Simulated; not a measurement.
The system is Pt (Fm-3m), space group Fm-3m.

```xyz
1
Lattice="0.0000 1.9853 1.9853 1.9853 0.0000 1.9853 1.9853 1.9853 0.0000" Properties=species:S:1:pos:R:3 pbc="T T T"
Pt    0.0000    0.0000    0.0000
```

Computed with an electronic-structure code: DFT PBE, scalar-relativistic, plane waves, PAW; PAW set soft_1. Settings: cutoff 420 eV, 18×18×18 k-mesh, Methfessel-Paxton occupations, smearing width 0.2 eV, 24×24×24 scattering mesh, 6×6×6 q-mesh, PAW set soft 1. No spin–orbit coupling, which matters for Pt.

Question: Give the Eliashberg function α²F against phonon energy at this level of theory.

λ = 2∫α²F(ω)/ω dω weights soft modes most: the lower half of the spectrum holds 40 % of the area but 57 % of λ. The coupling constant from the curve is λ = 0.56; modes below 10.7 meV give half. Distinct peaks of the Eliashberg function α²F (α²F) stand at 11.56 and 20.69 meV; the one at 11.6 meV is strongest.

Table of Eliashberg function α²F by phonon energy; read off at these points:

```
phonon energy (meV)      α²F   α²F tr
                1.0   5.5e-4   1.2e-4
                2.0  0.00673  0.00250
                3.0   0.0208   0.0136
                4.0   0.0487   0.0448
                5.0   0.0884   0.0930
                6.0    0.110    0.115
                7.0    0.132    0.132
                8.0    0.156    0.152
                9.0    0.182    0.178
               10.0    0.219    0.228
               11.0    0.329    0.395
               11.6    0.420    0.536
               12.0    0.338    0.451
               13.0    0.232    0.297
               14.0    0.201    0.257
               15.0    0.191    0.240
               16.0    0.125    0.180
               17.0   0.0781    0.109
               18.0   0.0267   0.0274
               19.0   0.0870    0.115
               20.0    0.156    0.209
               20.3    0.158    0.210
               20.7    0.167    0.205
               21.0    0.115    0.144
               22.0   0.0447   0.0547
```

Run time: 69 s on 1 × NVIDIA GB200 (shared by up to 2 runs) with 16 threads of Arm Neoverse V2, shared host (DFPT phonons and electron-phonon coupling, PBE, Pt, 1 atom, k-mesh 18×18×18, cutoff 420 eV, q-mesh 6×6×6, dense mesh 24×24×24).

[Logs are printed without paths, hosts, clocks, repeated set-up lines and the standing remarks that a program may print on its own settings, such as how far it seeks lower states.]

[Hosts, paths, dates, database ids (printed as entryN), source tags and the programs' standing remarks are cut or masked in the printed files.]
